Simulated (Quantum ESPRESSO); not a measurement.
# Calculated records

```json
{"subject": "Barium (Im-3m): from the cell to the phonon bands", "lattice_ang": [[2.3851, 2.3851, 2.3851], [-2.3851, 2.3851, 2.3851], [-2.3851, -2.3851, 2.3851]], "atoms": [["Ba", 0.0, 0.0, 0.0]], "method": "DFT LDA, scalar-relativistic, plane waves, PseudoDojo norm-conserving pseudopotentials", "program": "Quantum ESPRESSO 7.5", "settings_of_one_run": "cutoff 63 Ry, 12×12×12 k-mesh, Marzari-Vanderbilt occupations, smearing width 0.02 Ry, response threshold 1.00e-18, 4×4×4 q-mesh", "notes": "The database entry behind the starting cell differs from later determinations by our own check (0.1 to 0.3 % short, probably kX units). Spin-orbit coupling is left out, which can matter for the heavy elements here. In a metal the frequencies hang on the k mesh and the smearing, most of all near Kohn anomalies.", "results": {"space_group_after_relaxation": "Im-3m", "volume_per_atom": "54.3 Å³", "q_mesh": "4×4×4", "lowest_mode_on_the_q_mesh_acoustic_ones_at_the_zone_centre_apart": "17.7 cm⁻¹", "zero_point_energy_per_atom": "9.82 meV", "heat_capacity_at_300_k": "24.8 J/(mol atoms K)", "vibrational_entropy_at_300_k": "61.0 J/(mol atoms K)", "imaginary_modes_on_the_q_mesh": "none"}}
```

Wall times in the study that this comes from, which may hold more runs than are used here (LDA, Ba, 1 atom), on shared hosts:

| program | run | k-mesh | cutoff | q-mesh | hardware | runs | wall time |
| --- | --- | --- | --- | --- | --- | --- | --- |
| Quantum ESPRESSO's pw.x | SCF | 6×6×6 | 63 Ry | – | 4 MPI ranks of Arm Neoverse V2 | 1 | 2.1 s |
| Quantum ESPRESSO's pw.x | cell relaxation | 10×10×10 | 76 Ry | – | 4 MPI ranks of Arm Neoverse V2 | 1 | 53 s |
| Quantum ESPRESSO's pw.x | SCF | 12×12×12 | 63 Ry | – | 4 MPI ranks of Arm Neoverse V2 | 1 | 6.8 s |
| Quantum ESPRESSO's ph.x | phonons by linear response | 12×12×12 | 63 Ry | 4×4×4 | 4 MPI ranks of Arm Neoverse V2 | 1 | 31 min |
| Quantum ESPRESSO's q2r.x | real-space force constants | 12×12×12 | 63 Ry | 4×4×4 | 1 thread of Arm Neoverse V2 | 1 | 0.46 s |
| Quantum ESPRESSO's matdyn.x | phonon dispersion | 12×12×12 | 63 Ry | 4×4×4 | 1 thread of Arm Neoverse V2 | 2 | 0.45 to 0.46 s each |
| Quantum ESPRESSO's matdyn.x | phonon density of states | 12×12×12 | 63 Ry | 4×4×4 | 1 thread of Arm Neoverse V2 | 1 | 0.79 s |

Each time is that of one step. Some steps read the files of earlier runs, which need not all be listed here.

[Host names and launcher messages were left out of these logs when they were recorded.]

[Logs are printed without paths, hosts, clocks, repeated set-up lines and the standing remarks that a program may print on its own settings, such as how far it seeks lower states.]

[Hosts, paths, dates, database ids (printed as entryN), source tags and the programs' standing remarks are cut or masked in the printed files.]
